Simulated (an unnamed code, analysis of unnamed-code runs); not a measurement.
# A hop of Cs in Cs2HgF4 (I4/mmm), charge 0, part 4 of 4

How high is the barrier when Cs changes place in Cs2HgF4 (I4/mmm)? The case: V_Cs hop (4.1 Å), charge 0, in a cell of 28 host atoms with 1 Cs taken out.

unnamed code; plane-wave PAW DFT, PBEsol; nudged elastic band between two relaxed defect structures.

So far, barrier forward (eV): step 4 (nudged elastic band, charge 0) 0.852.

### 5. Single point at the top of the path, PBEsol

A single point at the top of the band gives the levels near the gap and the populations there.

This step: plane-wave PAW DFT, PBEsol; single point of a defect supercell on a structure of the PBEsol path.

Contents of q0_M1.top.probe/input.yaml:

```yaml
crystal:
  lattice:
    - [0.0, -9.3073282, 0.0]
    - [9.3073282, 0.0, 0.0]
    - [-2.32683205, 2.32683205, 7.13660657]
  atoms:
    - { symbol: Cs, position: [0.17432994, 0.17385457, 0.71469634] }
    - { symbol: Cs, position: [0.32573754, 0.32493763, 0.29167688] }
    - { symbol: Hg, position: [0.00893985, 0.00847387, 0.02710841] }
[... 6 atom lines left out ...]
    - { symbol: Hg, position: [0.0035643, 0.49580092, 0.00300657] }
[... 1 atom line left out ...]
    - { symbol: F, position: [0.4277146, 0.93797215, 0.70471587] }
    - { symbol: F, position: [0.05144769, 0.75448697, 0.03096313] }
[... 3 atom lines left out ...]
    - { symbol: Hg, position: [0.49622179, 0.00328784, 0.00323112] }
[... 3 atom lines left out ...]
    - { symbol: F, position: [0.75492375, 0.05074592, 0.03102315] }
    - { symbol: Cs, position: [0.75006947, 0.74926221, 0.00297644] }
    - { symbol: Hg, position: [0.49091704, 0.49054951, -0.02088657] }
    - { symbol: F, position: [0.57696119, 0.57656249, 0.27110653] }
    - { symbol: F, position: [0.92328529, 0.92271578, 0.7348287] }
    - { symbol: F, position: [0.44854841, 0.74478294, -0.02497924] }
    - { symbol: F, position: [0.74512563, 0.44815326, -0.02486089] }
basis:
  ecutwfc: 420
  xc_grid: 2
hamiltonian:
  xc: pbesol
kpoints:
  mp_grid: { grid: [1, 1, 1], shift: [0.25, 0.25, 0.25] }
magnetization:
  spin_polarized: true
  initial_magnetization: 1
  spin_locking: { lock_magnetization: hard }
scf:
  occupations: { method: fixed }
  max_iter: 100
output:
  forces: true
  eigenvalues: true
  eigenstates: { localisation: true }
  populations: true
  write_density: true
  write_potential: true
  volumetric_format: npy
  elf: true
checkpoint:
  write: "../q0_M1.top.probe.run"
  compress: false
  write_wavefunctions: false
  write_every: 100000
```

Command:

```console
$ dft run input.yaml --threads 4 --pin off --max-ram 7536MiB --backend cpu --events-out ev --progress --plain --runs-dir out
```

Numbers of over 12 decimals in the logs are rounded to 6 here.

The log of the run:

```text
[...]
Crystal: 27 atoms, lattice volume = 618.218 Å³
Basis set: ecut = 420 eV, 12065 PW (Γ), exchange–correlation on 128×128×108 points (8 copies of the dense FFT grid, shifted against one another)
Bands: 155, of which v1, the nominal top of the filled ones, is band 128 counted from 1 (127 counted from 0)
Symmetry: 1 space group operations
[...]
k-points: 1
[...]
Starting moments: Σ|m| = 1 μB on 27 of 27 sites
[...]
SCF iter   1: F=—  HF=-106634.500427 eV  |F-HF|=—  |Δ(HF+E_count)|=         —  Δρ=9.09e-2 (↑8.76e-2 ↓9.09e-2)  dr2=1.72e2  dr2_m=9.62e-2  M=1.000 μB ∫|m|=1.057 μB  β_m=0.30  ethr=3.10e-3  ⟨swp⟩=4.0  Hψ=1058  notcnv=0  defer=48
[...]
atom  22  Cs     0.01015159     0.00642310     0.00030556
  atom  23  Hg    -0.00144937     0.00685211    -0.00704301
  [... 1 atom left out ...]
  atom  25  F     -0.00193671     0.00365913     0.00597552
  atom  26  F     -0.00133235    -0.00355885     0.00116971
  atom  27  F     -0.00349245    -0.00189471    -0.00094531
  max |Σ_I F_I| component: 2.94e-5 eV/Å
--- Band table (eV) ---
[...]
--- Löwdin populations: 27 sites ---
  site symbol       q [e]    m [muB]
     0     Cs      8.1422     0.0012
     1     Cs      8.1422     0.0012
     2     Hg     18.5078     0.0842
  [... 6 atoms left out ...]
     9     Hg     18.5232     0.0694
  [... 2 atoms left out ...]
    12      F      7.6934     0.0353
  [... 3 atoms left out ...]
    16     Hg     18.5232     0.0693
  [... 3 atoms left out ...]
    20      F      7.6935     0.0353
    21     Cs      8.1334    -0.0014
    22     Hg     18.5084     0.0837
  [... 1 atom left out ...]
    24      F      7.6285     0.0647
    25      F      7.6934     0.0353
    26      F      7.6935     0.0353
  spilling = 0.005020 (of n_electrons = 255.000000)
[key lines of the parts left out:]
SCF converged after 23 iterations
Magnetization: 1.0000 μB (128.0000 up, 127.0000 down)
Free energy (F): -106591.088048 eV
Fermi energy:    3.562078 (↑ 3.494109, ↓ 3.562078) eV
```

Elapsed: 14 s, on 4 threads of Intel Xeon Platinum 8488C (Sapphire Rapids), shared host; peak memory 1.3 GiB.

This step gave:

| Quantity | Value |
| --- | --- |
| free energy | -106591.0880 eV |
| total moment | 1 μB |
| integral of the absolute spin density | 1.112 μB |
| spin contamination | 8.52e-4 |

States next to the filling edge at the first k-point, on the run's own zero (eigenstates.tsv). The participation number counts the atoms that a state is spread over, of 27; bands count from 0.

| spin | band | energy (eV) | occupation | participation | largest share on | share |
| --- | --- | --- | --- | --- | --- | --- |
| down | 121 | 2.203 | 1.00 | 10.0 | F27 | 0.16 |
| down | 122 | 2.206 | 1.00 | 17.9 | F25 | 0.11 |
| down | 123 | 2.565 | 1.00 | 17.8 | Hg23 | 0.09 |
| down | 124 | 3.234 | 1.00 | 11.8 | F6 | 0.10 |
| down | 125 | 3.511 | 1.00 | 12.3 | Hg17 | 0.14 |
| down | 126 | 3.562 | 1.00 | 14.0 | Hg3 | 0.13 |
| down | 127 | 3.648 | 0.00 | 17.3 | Hg3 | 0.10 |
| down | 128 | 6.787 | 0.00 | 16.3 | Hg10 | 0.11 |
| down | 129 | 7.516 | 0.00 | 9.7 | Hg10 | 0.20 |
| down | 130 | 7.551 | 0.00 | 9.9 | Hg23 | 0.19 |
| down | 131 | 7.974 | 0.00 | 17.0 | Hg3 | 0.10 |
| up | 122 | 2.164 | 1.00 | 19.0 | F25 | 0.10 |
| up | 123 | 2.452 | 1.00 | 18.1 | Hg23 | 0.09 |
| up | 124 | 3.141 | 1.00 | 11.8 | F6 | 0.10 |
| up | 125 | 3.381 | 1.00 | 12.4 | Hg17 | 0.14 |
| up | 126 | 3.412 | 1.00 | 14.3 | Hg3 | 0.13 |
| up | 127 | 3.494 | 1.00 | 17.4 | Hg23 | 0.10 |
| up | 128 | 6.715 | 0.00 | 16.1 | Hg10 | 0.11 |
| up | 129 | 7.458 | 0.00 | 9.6 | Hg10 | 0.20 |
| up | 130 | 7.481 | 0.00 | 9.8 | Hg23 | 0.19 |
| up | 131 | 7.910 | 0.00 | 16.8 | Hg3 | 0.11 |
| up | 132 | 9.443 | 0.00 | 15.3 | F24 | 0.12 |

Under PBEsol at one point at (¼, ¼, ¼), the highest filled state is spin down, spread over 14 of 27 atoms, and the lowest empty one, 0.09 eV above it, is spin down, spread over 17 of 27 atoms.

Valence electrons by atom (Löwdin), nearest atoms first, with the excess over far atoms of the same element, which can also hold differences between inequivalent host sites (the log counts sites from 0):

| atom | distance from the centre (Å) | electrons | excess |
| --- | --- | --- | --- |
| Cs22 | 0.04 | 8.133 | -0.001 |
| F21 | 2.74 | 7.693 | 0.020 |
| F13 | 2.74 | 7.693 | 0.020 |
| F26 | 2.75 | 7.693 | 0.020 |
| F27 | 2.76 | 7.694 | 0.020 |
| Hg3 | 3.32 | 18.508 | - |
| Hg17 | 3.34 | 18.523 | - |
| Hg10 | 3.34 | 18.523 | - |

The largest moments in the atoms' spheres: Hg3 0.09, Hg23 0.09, Hg10 0.08, Hg17 0.08, F25 0.06, F24 0.06 μB.

Spin density in the ab plane at fractional z = 0.998, through the centre, with atoms of Hg and F and Cs within 0.45 Å of it.

Values in units of 1e-2 e/Å³, 13 rows by 16 columns, each cell a mean:
```
2.7 1.2 0.0 0.9 1.0 0.3 0.8 3.6 2.4 0.7 0.0 0.0 0.1 0.0 0.2 1.3
0.2 0.0 0.0 0.0 0.0 0.0 0.0 0.3 0.2 0.0 0.0 0.0 0.0 0.0 0.0 0.1
2.3 1.1 0.0 0.0 0.0 0.0 0.9 3.8 0.3 0.0 0.0 0.0 0.0 0.0 0.0 0.1
2.4 1.6 0.0 0.0 0.0 0.0 0.6 4.2 0.5 0.0 0.0 0.0 0.0 0.0 0.0 0.0
0.2 0.2 0.0 0.0 0.0 0.0 0.1 0.3 0.1 0.0 0.0 0.0 0.0 0.0 0.0 0.0
2.7 1.0 0.0 0.3 0.2 0.1 0.5 2.2 1.5 0.5 0.0 0.0 0.0 0.0 0.1 1.2
4.1 1.9 0.3 4.8 5.9 1.0 1.0 3.7 4.2 1.4 0.1 2.6 2.5 0.5 0.8 3.7
1.6 0.2 0.0 0.4 0.4 0.1 0.1 1.3 2.0 0.6 0.1 1.9 2.5 0.6 0.2 2.0
1.1 0.1 0.0 0.0 0.0 0.0 0.0 0.8 0.7 0.0 0.0 0.0 0.0 0.0 0.0 0.3
6.8 0.3 0.0 0.0 0.0 0.0 0.1 4.3 3.7 0.0 0.0 0.0 0.0 0.0 0.0 1.2
3.1 0.3 0.0 0.0 0.0 0.0 0.1 1.9 1.7 0.0 0.0 0.0 0.0 0.0 0.0 0.6
0.7 0.1 0.0 0.1 0.1 0.0 0.0 0.5 1.1 0.2 0.1 0.8 0.5 0.2 0.0 0.7
3.9 1.2 0.2 4.9 5.3 0.9 0.7 3.0 4.3 1.7 0.2 2.8 2.8 0.5 0.5 2.9
```
Columns run along a (9.3 Å), rows up along b (9.3 Å). Atoms in or near the plane, at fractional coordinates: Hg at (0.01, 0.01), F at (0.01, 0.25), F at (0.25, 0.01), Hg at (0.00, 0.50), F at (0.05, 0.75), F at (0.25, 0.49), Hg at (0.50, 0.00), F at (0.49, 0.25), F at (0.75, 0.05), Cs at (0.75, 0.75), Hg at (0.49, 0.49), F at (0.45, 0.74), F at (0.75, 0.45).

Electrostatic potential energy in the ab plane at fractional z = 0.998, through the centre, with atoms of Hg and F and Cs within 0.45 Å of it. With pseudopotentials it is smooth inside the atoms' cores, unlike the true potential.

Values in eV, 13 rows by 16 columns, each cell a mean:
```
-35 -14   6  -7 -12   6  -6 -33 -35 -12   6   6   5   7  -3 -31
  0   6   9  10  10  10   7   1   0   5   4  -2  -3   3   5   2
-15  -8   9   9   9  10  -3 -22  -1   6  -8 -18 -18 -14   4   7
-27 -18   9   9   9  10  -8 -30  -4   6 -10 -18 -17 -16   3   5
  4   7  10  10  10  10   8   4   5   6   2  -8 -10  -2   6   6
-29  -9   7   2  -1   8  -1 -25 -27  -6   6   7   7   7   0 -23
-39 -25   3 -28 -35  -1 -12 -39 -40 -20   5 -16 -26   2  -8 -39
-23  -5   7   0  -4   7   1 -18 -21  -2   7 -13 -22   4   3 -18
 -3   7   9   9   9  10   9   0   1   9  10  10  10  10   9   4
-37  -5   9   9   8   9   5 -32 -29   6  10   9   9  10  10 -18
-12   5  10   9   9   9   8  -8  -7   9  10  10  10  10  10   0
-10   2   8   6   5   9   4  -9 -11   2   8  -3  -7   8   6  -6
-39 -20   4 -26 -33   0 -11 -38 -39 -18   5 -23 -30   3  -6 -37
```
Columns run along a (9.3 Å; values clipped at the 3rd and 97th percentile), rows up along b (9.3 Å). Atoms in or near the plane, at fractional coordinates: Hg at (0.01, 0.01), F at (0.01, 0.25), F at (0.25, 0.01), Hg at (0.00, 0.50), F at (0.05, 0.75), F at (0.25, 0.49), Hg at (0.50, 0.00), F at (0.49, 0.25), F at (0.75, 0.05), Cs at (0.75, 0.75), Hg at (0.49, 0.49), F at (0.45, 0.74), F at (0.75, 0.45).

Valence density in the ab plane at fractional z = 0.998, through the centre, with atoms of Hg and F and Cs within 0.45 Å of it. It is the smooth field of the valence electrons, not physical close to the nuclei.

Ten even steps from '_' (0 e/Å³) to '@' (15 e/Å³), each cell a mean:
```
##==..____..--::______--**##==..________________::++
::..____________________::::..____________________..
____________________________________________________
____________________________________________________
....__________________..::__________________________
--++::______________..++**::________________________
::==::______________..--==..________________________
____________________________________________________
____________________________________________________
..__________________________________________________
==::________....______..====::__________________..--
@@**..____::**==..____--%%%%++..______....______::##
%%++..____::**==..____--####==..____::++==..____::**
--::________....______..::--..______..==--________::
______________________________________..____________
____________________________________________________
::..____________________::::______________________..
##==__________________::****..____________________--
++--__________________..====..____________________::
..__________________________________________________
____________________________________________________
..______________________....__________::..__________
++--______..--::______::++++--______::++==______..--
@@++..____--##++..____==@@@@++..____..--::______::##
```
Columns run along a (9.3 Å), rows up along b (9.3 Å). Atoms in or near the plane, at fractional coordinates: Hg at (0.01, 0.01), F at (0.01, 0.25), F at (0.25, 0.01), Hg at (0.00, 0.50), F at (0.05, 0.75), F at (0.25, 0.49), Hg at (0.50, 0.00), F at (0.49, 0.25), F at (0.75, 0.05), Cs at (0.75, 0.75), Hg at (0.49, 0.49), F at (0.45, 0.74), F at (0.75, 0.45).

### 6. What came out

```
barrier forward                         : 0.85 eV
barrier backward                        : 0.85 eV
end less start                          : 0.00 eV
hop length                              : 3.74 Å
band iterations, as the log counts them : 11
```

**Reading.** The top of the band lies 0.85 eV above the start and 0.85 eV above the end, which are alike in energy and neighbours. In the end relaxations the farther half of the atoms moved by 0.11 Å r.m.s. or more, so the host itself may distort at this sampling, and part of the barrier may belong to that. At the top Cs22 stands 2.75 Å from its nearest F, 0.37 Å closer than at the start. The order of the top as a saddle was not checked for all atoms, so a bent path could be lower. Limits: one k-point off the zone centre stands for the whole zone; periodic copies of the defect are only 7.9 Å apart; PBEsol makes the gap too small and tends to spread out bound carriers; spin–orbit coupling, which can matter with heavy atoms, is left out.

[Logs are printed without paths, hosts, clocks, repeated set-up lines and the standing remarks that a program may print on its own settings, such as how far it seeks lower states.]

[Hosts, paths, dates, database ids (printed as entryN), source tags and the programs' standing remarks are cut or masked in the printed files.]
